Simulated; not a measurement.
# Optical spectrum of Zn2SeS (model structure), level by level

How far do the settings move the optical read-outs of Zn2SeS (model structure)? The cell was made here by substitution or stacking, whether or not such a phase is known.

Program: an electronic-structure code. Level of theory: DFT, PBE, plane-wave PAW, default files, scalar-relativistic, independent-particle optical response without local fields. Results are calculated unless marked as measured.

## Step 1: The structure

The cell holds 4 atoms: 1 Se, 2 Zn and 1 S. Cell: a = 3.993 Å, b = 3.993 Å, c = 29.613 Å, α = 90.0°, β = 90.0°, γ = 90.0°. The Se of the upper face replaced by S in a single layer of ZnSe. Vacuum lies along c. The height across the vacuum is the one that the program set for its solve, not the one typed.

Coordinates:

```cif
data_structure
_symmetry_space_group_name_H-M 'P 1'
_symmetry_Int_Tables_number 1
_cell_length_a 3.9931
_cell_length_b 3.9931
_cell_length_c 29.6132
_cell_angle_alpha 90.000
_cell_angle_beta 90.000
_cell_angle_gamma 90.000
_cell_volume 472.18
loop_
_atom_site_label
_atom_site_type_symbol
_atom_site_fract_x
_atom_site_fract_y
_atom_site_fract_z
_atom_site_occupancy
Se1 Se 0.00000 0.00000 0.27156 1
Zn2 Zn 0.00000 0.50000 0.32063 1
Zn3 Zn 0.50000 0.00000 0.32063 1
S4 S 0.50000 0.50000 0.36971 1
```

## Step 2: Relaxation

The structure was built or cut out here, so it is relaxed before any spectrum is computed.

This step: DFT, PBE, plane-wave PAW, default files, scalar-relativistic, relaxation.

input.yaml

```yaml
crystal:
  lattice:
    - [3.99312767, 0.0, 0.0]
    - [0.0, 3.99312767, 0.0]
    - [0.0, 0.0, 18.9900116]
  atoms:
    - { symbol: Se, position: [0.0, 0.0, 0.42346997] }
    - { symbol: Zn, position: [0.0, 0.5, 0.5] }
    - { symbol: Zn, position: [0.5, 0.0, 0.5] }
    - { symbol: S, position: [0.5, 0.5, 0.57653003] }
  periodic: [true, true, false]
kpoints:
  mp_grid: { grid: [7, 7, 1] }
scf:
  occupations: { method: fermi_dirac, width: 0.05 }
hamiltonian:
  xc: pbe
  pseudopotentials: { kind: paw }
output:
  forces: true
  stress: true
relax:
  f_tol: 0.02
  max_steps: 50
  cell: {}
```

On the command line:

```bash
dft run input.yaml --threads 4 --pin off --max-ram 8192MiB --backend cpu --events-out ev --progress --plain --runs-dir out
```

Numbers of over 12 decimals in the logs are rounded to 6 here.

Output:

```text
[...]
F+E_penalty+E_count = -13011.45149256 eV   max|allowed force component| = 1.980e-2 eV/Å   (the final SCF, on the basis selected at the relaxed cell)
  cell:  # Å, volume = 484.6921 Å³
    - [4.045667, 0.0, 0]
    - [0.0, 4.045667, 0.0]
    - [0, 0.0, 29.613225]
  atoms:
    - { symbol: Se, position: [0, 0.0, 0.271199] }
    - { symbol: Zn, position: [0, 0.5, 0.322112] }
    - { symbol: Zn, position: [0.5, 0.0, 0.322112] }
    - { symbol: S, position: [0.5, 0.5, 0.367114] }
[key lines of the parts left out:]
SCF converged after 9 iterations
Free energy (F): -13011.451493 eV
Fermi energy:    -5.012002 eV
P = ½ c Tr σ = 0.0115 N/m
```

Elapsed: 11 s, on 4 threads of Intel Xeon Platinum 8488C (Sapphire Rapids), shared host; peak memory 0.84 GiB; 42 s of CPU time.

With the open boundary the program solves in a cell lengthened to 29.6 Å along the normal; volumes below are of that cell.

The steps of the relaxation:

| step | energy less that of the first step (eV) | largest force component (eV/Å) | volume (Å³) |
| --- | --- | --- | --- |
| 1 | 0.0000 | 0.8055 | 472.18 |
| 2 | -0.0691 | 0.1953 | 479.30 |
| 3 | -0.0740 | 0.0117 | 483.36 |
| 4 | -0.0741 | 0.0194 | 484.69 |
| 5* | -0.0750 | 0.0198 | 484.69 |

Relaxation steps marked * repeat the geometry before them on a plane-wave basis chosen anew for their cell, so energy and pressure can jump there.

Forces are held to the 8 operations that the run works with; a distortion that breaks them can't arise in this run.

| cell as run | before | after | change |
| --- | --- | --- | --- |
| a (Å) | 3.993 | 4.046 | +1.3 % |
| b (Å) | 3.993 | 4.046 | +1.3 % |

The atoms that moved most (Å, along periodic axes as changes of fractional coordinates times the final cell, across vacuum about the mean position):

| atom | dx | dy | dz | length |
| --- | --- | --- | --- | --- |
| S4 | 0.000 | 0.000 | -0.077 | 0.077 |
| Zn2 | 0.000 | 0.000 | 0.044 | 0.044 |
| Zn3 | 0.000 | 0.000 | 0.044 | 0.044 |
| Se1 | 0.000 | 0.000 | -0.011 | 0.011 |

The relaxed structure:

```cif
data_structure
_symmetry_space_group_name_H-M 'P 1'
_symmetry_Int_Tables_number 1
_cell_length_a 4.0457
_cell_length_b 4.0457
_cell_length_c 29.6132
_cell_angle_alpha 90.000
_cell_angle_beta 90.000
_cell_angle_gamma 90.000
_cell_volume 484.69
loop_
_atom_site_label
_atom_site_type_symbol
_atom_site_fract_x
_atom_site_fract_y
_atom_site_fract_z
_atom_site_occupancy
Se1 Se 0.00000 0.00000 0.27120 1
Zn2 Zn 0.00000 0.50000 0.32211 1
Zn3 Zn 0.50000 0.00000 0.32211 1
S4 S 0.50000 0.50000 0.36711 1
```

The relaxation ends with a largest force component of 0.020 eV/Å.

## Step 3: Spectrum

With the density converged, the vertical transitions are summed over the zone.

This step: DFT, PBE, plane-wave PAW, default files, scalar-relativistic, independent-particle optical response without local fields.

input.yaml

```yaml
crystal:
  lattice:
    - [4.0456670151, 0.0, 0.0]
    - [0.0, 4.0456670151, 0.0]
    - [0.0, 0.0, 29.6132246298]
  atoms:
    - { symbol: Se, position: [0.0, 0.0, 0.2711989188] }
    - { symbol: Zn, position: [0.0, 0.5, 0.3221115148] }
    - { symbol: Zn, position: [0.5, 0.0, 0.3221115148] }
    - { symbol: S, position: [0.5, 0.5, 0.3671139347] }
  periodic: [true, true, false]
kpoints:
  mp_grid: { grid: [7, 7, 1] }
scf:
  occupations: { method: fixed }
hamiltonian:
  xc: pbe
  pseudopotentials: { kind: paw }
output:
  optics:
    e_range: [0, 20]
    de: 0.05
    sigma: 0.15
    nscf_kmesh: { grid: [12, 12, 1] }
    bands: { spectra_wanted_up_to: 20 }
```

Output:

```text
[...]
Crystal: 4 atoms, lattice volume = 484.692 Å³
Basis set: ecut = 420 eV, 9507 PW (Γ)
Bands: 28, of which v1, the nominal top of the filled ones, is band 23 counted from 1 (22 counted from 0)
[...]
k-points: 10 of 49
[...]
SCF 1 converged in 11 iterations: F = -13011.451629 eV  dr2 = 1.76e-12
[...]
SCF converged after 11 iterations
Free energy (F): -13011.451629 eV
[...]
Fermi energy:    -6.260320 eV
[...]
(head of the table of spectra)
# eps_inf(xx yy zz) = 2.090939 2.090939 1.864752
# eps_inf_bands = all
# eps_inf_summed_bands(xx yy zz) = 2.078206 2.078206 1.851906
# eps_inf_completed(xx yy zz) = 2.090939 2.090939 1.864752
# k_sum = mesh_cells
# eps2_relative_error = 0.0011
# eps_inf_relative_error = 0.0045
# f_sum_n_eff(xx yy zz) = 18.582301 18.582301 18.524327 of n_electrons = 46.000000
# f_sum_n_eff_momentum_only(xx yy zz) = 18.353313 18.353313 18.323370
# n_bands = 150
# n_bands_set_by = photon_energy
# valid_up_to_ev = 27.401760
# evaluated_top_ev = 77.250000
# all_electron_strengths = true
# band_completion = completed
# lanczos_steps = 5
# wanted_up_to_ev = 20.000000
# change_inside_cells = 0.0001 (estimated)
```

It took 85 s on 4 threads; peak memory 2.4 GiB; 5.5 min of CPU time.

This step gave:

```
static polarisability along x                         : 2.571 Å
onset (0.5 % absorbance, or the direct gap if higher) : 2.713 eV
strongest absorbance peak                             : 6.119 eV
peak absorbance                                       : 20.81 %
least direct gap on the mesh                          : 2.421 eV
bands summed                                          : 150
spectra valid up to                                   : 27.40 eV
program's estimate of the k-sum error in Im epsilon   : 0.11 %
electrons in the f-sum                                : 18.58
```

The absorbance of the free sheet, E ∥ x or y has structure finer than the step of the table below, so its rows give means over 0.5 eV, whole bins alone (the curve runs from 0 to 20 eV). Peaks (eV: height): 4.75: 14.7, 6.10: 20.8, 7.00: 18.8.

Absorbance of the free sheet, E ∥ x or y against photon energy; means over each step:

photon energy (eV), absorbance of the free sheet, E ∥ x or y (%) and a bar:
```
      2.0        0.0 
      2.5        0.2 
      3.0        1.9 ###
      3.5        3.4 ######
      4.0        8.1 ##############
      4.5       12.1 #####################
      5.0       10.8 ##################
      5.5        7.8 #############
      6.0       17.7 ##############################
      6.5       17.1 #############################
      7.0       17.2 #############################
      7.5       11.8 ####################
      8.0        9.0 ###############
      8.5        8.6 ###############
      9.0        6.2 ##########
      9.5        4.7 ########
     10.0        4.4 ########
     10.5        3.6 ######
     11.0        3.3 ######
     11.5        3.1 #####
     12.0        2.9 #####
     12.5        3.8 ######
     13.0        3.0 #####
     13.5        2.3 ####
     14.0        2.2 ####
     14.5        2.1 ####
     15.0        2.3 ####
     15.5        2.2 ####
     16.0        2.5 ####
     16.5        2.4 ####
     17.0        1.9 ###
     17.5        2.0 ###
     18.0        2.0 ###
     18.5        2.0 ###
     19.0        1.9 ###
     19.5        1.7 ###
```

## Step 4: Spin-orbit coupling

Spin-orbit coupling splits p, d and f bands, most on heavy atoms, and doubles the states to solve for.

This step: DFT, PBE, plane-wave PAW, default files, with spin-orbit coupling, independent-particle optical response without local fields.

Changes to input.yaml since step 3:

```diff
@@ -17,3 +17,6 @@
   xc: pbe
-  pseudopotentials: { kind: paw }
+  pseudopotentials: { kind: paw_fr }
+magnetization:
+  noncollinear: true
+  spin_orbit: true
 output:
```

Output:

```text
[...]
Crystal: 4 atoms, lattice volume = 484.692 Å³
Basis set: ecut = 420 eV, 9507 PW (Γ)
Bands: 56, of which v1, the nominal top of the filled ones, is band 46 counted from 1 (45 counted from 0)
[...]
k-points: 10 of 49
[...]
SCF 1 converged in 13 iterations: F = -13011.756218 eV  dr2 = 8.63e-12
[...]
SCF converged after 13 iterations
Magnetization: |M| = 0.0000 μB,  M = (+0.0000, +0.0000, +0.0000) μB
[...]
Free energy (F): -13011.756218 eV
[...]
Fermi energy:    -6.176333 eV
[...]
(head of the table of spectra)
# eps_inf(xx yy zz) = 2.092419 2.092419 1.864674
# eps_inf_bands = all
# eps_inf_summed_bands(xx yy zz) = 2.079714 2.079714 1.851862
# eps_inf_completed(xx yy zz) = 2.092419 2.092419 1.864674
# k_sum = mesh_cells
# eps2_relative_error = 0.0010
# eps_inf_relative_error = 0.0045
# f_sum_n_eff(xx yy zz) = 18.595146 18.595146 18.539009 of n_electrons = 46.000000
# f_sum_n_eff_momentum_only(xx yy zz) = 18.360771 18.360771 18.330426
# n_bands = 301
# n_bands_set_by = photon_energy
# valid_up_to_ev = 27.585092
# evaluated_top_ev = 77.950000
# all_electron_strengths = true
# band_completion = completed
# lanczos_steps = 5
# wanted_up_to_ev = 20.000000
# change_inside_cells = 0.0001 (estimated)
```

The job ended after 13 min (4 threads; peak memory 6.6 GiB).

Read-outs, printed or worked out from the files:

* static polarisability along x: 2.574 Å
* onset (0.5 % absorbance, or the direct gap if higher): 2.680 eV
* strongest absorbance peak: 6.120 eV
* peak absorbance: 20.38 %
* least direct gap on the mesh: 2.338 eV
* bands summed: 301
* spectra valid up to: 27.59 eV
* program's estimate of the k-sum error in Im epsilon: 0.1 %
* electrons in the f-sum: 18.60

The absorbance of the free sheet has structure finer than the step of the table below, so its rows give means over 0.5 eV, whole bins alone (the curve runs from 0 to 20 eV). Peaks (eV: height): base run 4.75: 14.7, 6.10: 20.8, 7.00: 18.8; spin-orbit coupling 4.75: 14.7, 6.10: 20.3.

The runs together. Absorbance of the free sheet against photon energy; means over each step:

| photon energy (eV) | base run (%) | spin-orbit coupling (%) |
| --- | --- | --- |
| 2.0 | 5.3e-4 | 0.00169 |
| 2.5 | 0.152 | 0.209 |
| 3.0 | 1.93 | 1.93 |
| 3.5 | 3.41 | 3.46 |
| 4.0 | 8.09 | 8.08 |
| 4.5 | 12.1 | 12.0 |
| 5.0 | 10.8 | 10.8 |
| 5.5 | 7.76 | 7.95 |
| 6.0 | 17.7 | 17.5 |
| 6.5 | 17.1 | 17.1 |
| 7.0 | 17.2 | 17.0 |
| 7.5 | 11.8 | 11.8 |
| 8.0 | 8.97 | 9.02 |
| 8.5 | 8.59 | 8.58 |
| 9.0 | 6.15 | 6.21 |
| 9.5 | 4.73 | 4.74 |
| 10.0 | 4.42 | 4.35 |
| 10.5 | 3.62 | 3.64 |
| 11.0 | 3.32 | 3.32 |
| 11.5 | 3.07 | 3.05 |
| 12.0 | 2.93 | 3.02 |
| 12.5 | 3.76 | 3.64 |
| 13.0 | 2.98 | 3.02 |
| 13.5 | 2.34 | 2.36 |
| 14.0 | 2.20 | 2.21 |
| 14.5 | 2.11 | 2.11 |
| 15.0 | 2.28 | 2.28 |
| 15.5 | 2.21 | 2.21 |
| 16.0 | 2.48 | 2.51 |
| 16.5 | 2.42 | 2.39 |
| 17.0 | 1.87 | 1.89 |
| 17.5 | 1.99 | 2.00 |
| 18.0 | 1.98 | 1.97 |
| 18.5 | 1.95 | 1.96 |
| 19.0 | 1.86 | 1.85 |
| 19.5 | 1.74 | 1.75 |

The static polarisability stays at 2.57 Å, the least direct gap goes from 2.42 to 2.34 eV, the onset goes from 2.71 to 2.68 eV and the strongest peak stays at 6.12 eV, at 9.5 times the base run's time.

## Step 5: Uniaxial strain, x +6.0 %

How does the response follow a deformation of the cell?

This step: DFT, PBE, plane-wave PAW, default files, scalar-relativistic, independent-particle optical response without local fields.

input.yaml, the sections that differ from step 4:

```yaml
crystal:
  lattice:
    - [4.288407036, 0.0, 0.0]
    - [0.0, 4.0456670151, 0.0]
    - [0.0, 0.0, 29.6132246298]
  atoms:
    - { symbol: Se, position: [0.0, 0.0, 0.2711989188] }
    - { symbol: Zn, position: [0.0, 0.5, 0.3221115148] }
    - { symbol: Zn, position: [0.5, 0.0, 0.3221115148] }
    - { symbol: S, position: [0.5, 0.5, 0.3671139347] }
  periodic: [true, true, false]
kpoints:
  mp_grid: { grid: [6, 7, 1] }
hamiltonian:
  xc: pbe
  pseudopotentials: { kind: paw }
# scf, output: as in step 4
# magnetization: removed
```

Output:

```text
[...]
Crystal: 4 atoms, lattice volume = 513.774 Å³
Basis set: ecut = 420 eV, 10041 PW (Γ)
Bands: 28, of which v1, the nominal top of the filled ones, is band 23 counted from 1 (22 counted from 0)
[...]
k-points: 16 of 42
[...]
SCF 1 converged in 11 iterations: F = -13011.360455 eV  dr2 = 4.65e-12
[...]
SCF converged after 11 iterations
Free energy (F): -13011.360455 eV
[...]
Fermi energy:    -6.275666 eV
[...]
(head of the table of spectra)
# eps_inf(xx yy zz) = 2.139269 2.085076 1.859370
# eps_inf_bands = all
# eps_inf_summed_bands(xx yy zz) = 2.127149 2.072958 1.847146
# eps_inf_completed(xx yy zz) = 2.139269 2.085076 1.859370
# k_sum = mesh_cells
# eps2_relative_error = 0.0010
# eps_inf_relative_error = 0.0045
# f_sum_n_eff(xx yy zz) = 18.505232 18.507067 18.460789 of n_electrons = 46.000000
# f_sum_n_eff_momentum_only(xx yy zz) = 18.346646 18.396233 18.329275
# n_bands = 157
# n_bands_set_by = photon_energy
# valid_up_to_ev = 27.487620
# evaluated_top_ev = 76.800000
# all_electron_strengths = true
# band_completion = completed
# lanczos_steps = 5
# wanted_up_to_ev = 20.000000
# change_inside_cells = 0.0001 (estimated)
```

Wall time 2.9 min (4 threads); peak memory 3 GiB.

Read-outs, printed or worked out from the files:

- static polarisability along x: 2.685 Å
- onset (0.5 % absorbance, or the direct gap if higher): 2.657 eV
- strongest absorbance peak: 6.668 eV
- peak absorbance: 19.78 %
- least direct gap on the mesh: 2.081 eV
- bands summed: 157
- spectra valid up to: 27.49 eV
- electrons in the f-sum: 18.51

The atoms keep their fractional positions in the strained cell; they aren't relaxed.

The static polarisability goes from 2.57 to 2.68 Å, the least direct gap goes from 2.42 to 2.08 eV, the onset goes from 2.71 to 2.66 eV and the strongest peak goes from 6.12 to 6.67 eV, at 2.0 times the base run's time.

## Step 6: One more variant

In this try the input is made faulty on purpose, to show what that does.

Changes to input.yaml since step 5:

```diff
@@ -2,3 +2,3 @@
   lattice:
-    - [4.288407036, 0.0, 0.0]
+    - [4.0456670151, 0.0, 0.0]
     - [0.0, 4.0456670151, 0.0]
@@ -12,5 +12,6 @@
 kpoints:
-  mp_grid: { grid: [6, 7, 1] }
+  mp_grid: { grid: [7, 7, 1] }
 scf:
   occupations: { method: fixed }
+  max_iter: 60
 hamiltonian:
@@ -23,3 +24,4 @@
     sigma: 0.15
-    nscf_kmesh: { grid: [12, 12, 1] }
+    nscf_kmesh: { grid: [1, 1, 1] }
     bands: { spectra_wanted_up_to: 20 }
+    kdotp_interpolation: "off"
```

Output:

```text
[...]
Crystal: 4 atoms, lattice volume = 484.692 Å³
Basis set: ecut = 420 eV, 9507 PW (Γ)
Bands: 28, of which v1, the nominal top of the filled ones, is band 23 counted from 1 (22 counted from 0)
Symmetry: 8 space group operations
[...]
k-points: 10 of 49
[...]
SCF iter   1: F=—  HF=-13011.454811 eV  |F-HF|=—  |Δ(HF+E_count)|=         —  Δρ=1.08e-3  dr2=2.20e-2  ethr=1.77e-3  ⟨swp⟩=6.7  Hψ=1519  notcnv=0  defer=28
[...]
SCF iter  11: F=-13011.451629 eV  HF=-13011.451629 eV  |F-HF|=8.00e-11  |Δ(HF+E_count)|=  6.37e-11  Δρ=1.75e-8  dr2=1.76e-12  ethr=1.00e-12  ⟨swp⟩=26.8  Hψ=1902  notcnv=0
the search or the solves at the SCF's close seem to have found levels that the self-consistency loop had missed (the run counts 1). By its estimate they hold under 1e-12 electrons; where the run keeps them, the occupations were computed again with them
SCF 1 converged in 11 iterations: F = -13011.451629 eV  dr2 = 1.76e-12
[...]
NSCF: frozen V_eff on 1 k-points
SCF converged after 11 iterations
Free energy (F): -13011.451629 eV
[...]
Internal energy: -13011.451629 eV  (E = F + TS)
E sigma→0 (E₀):  -13011.451629 eV
Fermi energy:    -6.260320 eV
[...]
--- Band table (eV; the first three rows and the last of 10) ---
  k-point 0: bands = [... 19 lower, -8.3632, -6.6462, -6.2603, -6.2603, -3.8397, -3.4566, -2.6857, -0.4308, ... 1 higher]
  k-point 1: bands = [... 19 lower, -8.2035, -6.7251, -6.6059, -6.2878, -3.4448, -3.0430, -2.0170, -0.5319, ... 1 higher]
  k-point 2: bands = [... 19 lower, -7.8031, -7.2454, -6.7201, -6.3955, -3.2350, -2.5529, -0.8085 (-0.8085°), 0.0062, ... 1 higher]
  k-point 9: bands = [... 19 lower, -8.7633, -8.2245, -8.2049, -7.8384, -1.9498, -1.7206, -1.5189, -1.4230, ... 1 higher]
  ° read free of the cell's end (the report's vacuum.weakly_bound_levels)
```

Wall time 5.8 s (4 threads); peak memory 0.8 GiB.

The run finished. A setting was moved off its sound value on purpose, so it serves as a test and not as the result.

The fault put into the input: one k-point with the interpolation off (output.optics.kdotp_interpolation = "off" and output.optics.nscf_kmesh.grid = [1, 1, 1]).

The cure is to go back to the base run's input.

The static polarisability goes from 2.57 to 8.70 Å and the least direct gap stays at 2.42 eV, in 6.8 % of the base run's time.

The absorbance of the free sheet has structure finer than the step of the table below, so its rows give means over 0.5 eV, whole bins alone (the curve runs from 0 to 20 eV). Peaks (eV: height): sound run 4.75: 14.7, 6.10: 20.8, 7.00: 18.8; this run 2.80: 44.1, 3.60: 16.1, 4.55: 49.5, 5.85: 47.1, 7.00: 32.6, 11.30: 28.0, 15.40: 10.3.

The runs together. The absorbance of the free sheet by photon energy; means over each step:

| photon energy (eV) | sound run (%) | this run (%) |
| --- | --- | --- |
| 1.5 | 0 | 0 |
| 2.0 | 5.3e-4 | 0.185 |
| 2.5 | 0.152 | 12.4 |
| 3.0 | 1.93 | 19.6 |
| 3.5 | 3.41 | 8.61 |
| 4.0 | 8.09 | 0.994 |
| 4.5 | 12.1 | 34.1 |
| 5.0 | 10.8 | 6.00 |
| 5.5 | 7.76 | 20.2 |
| 6.0 | 17.7 | 29.1 |
| 6.5 | 17.1 | 0.540 |
| 7.0 | 17.2 | 19.2 |
| 7.5 | 11.8 | 0.297 |
| 8.0 | 8.97 | 0.580 |
| 8.5 | 8.59 | 0.652 |
| 9.0 | 6.15 | 2.69 |
| 9.5 | 4.73 | 7.18 |
| 10.0 | 4.42 | 1.41 |
| 10.5 | 3.62 | 1.19 |
| 11.0 | 3.32 | 6.61 |
| 11.5 | 3.07 | 10.2 |
| 12.0 | 2.93 | 4.13 |
| 12.5 | 3.76 | 4.44 |
| 13.0 | 2.98 | 1.63 |
| 13.5 | 2.34 | 3.88 |
| 14.0 | 2.20 | 4.11 |
| 14.5 | 2.11 | 2.29 |
| 15.0 | 2.28 | 0.831 |
| 15.5 | 2.21 | 5.25 |
| 16.0 | 2.48 | 4.60 |
| 16.5 | 2.42 | 1.65 |
| 17.0 | 1.87 | 1.07 |
| 17.5 | 1.99 | 1.85 |
| 18.0 | 1.98 | 0.658 |
| 18.5 | 1.95 | 0.736 |
| 19.0 | 1.86 | 2.26 |
| 19.5 | 1.74 | 3.88 |

(Part 1 of 2 ends here.)

[Logs are printed without paths, hosts, clocks, repeated set-up lines and the standing remarks that a program may print on its own settings, such as how far it seeks lower states.]

[Hosts, paths, dates, database ids (printed as entryN), source tags and the programs' standing remarks are cut or masked in the printed files.]
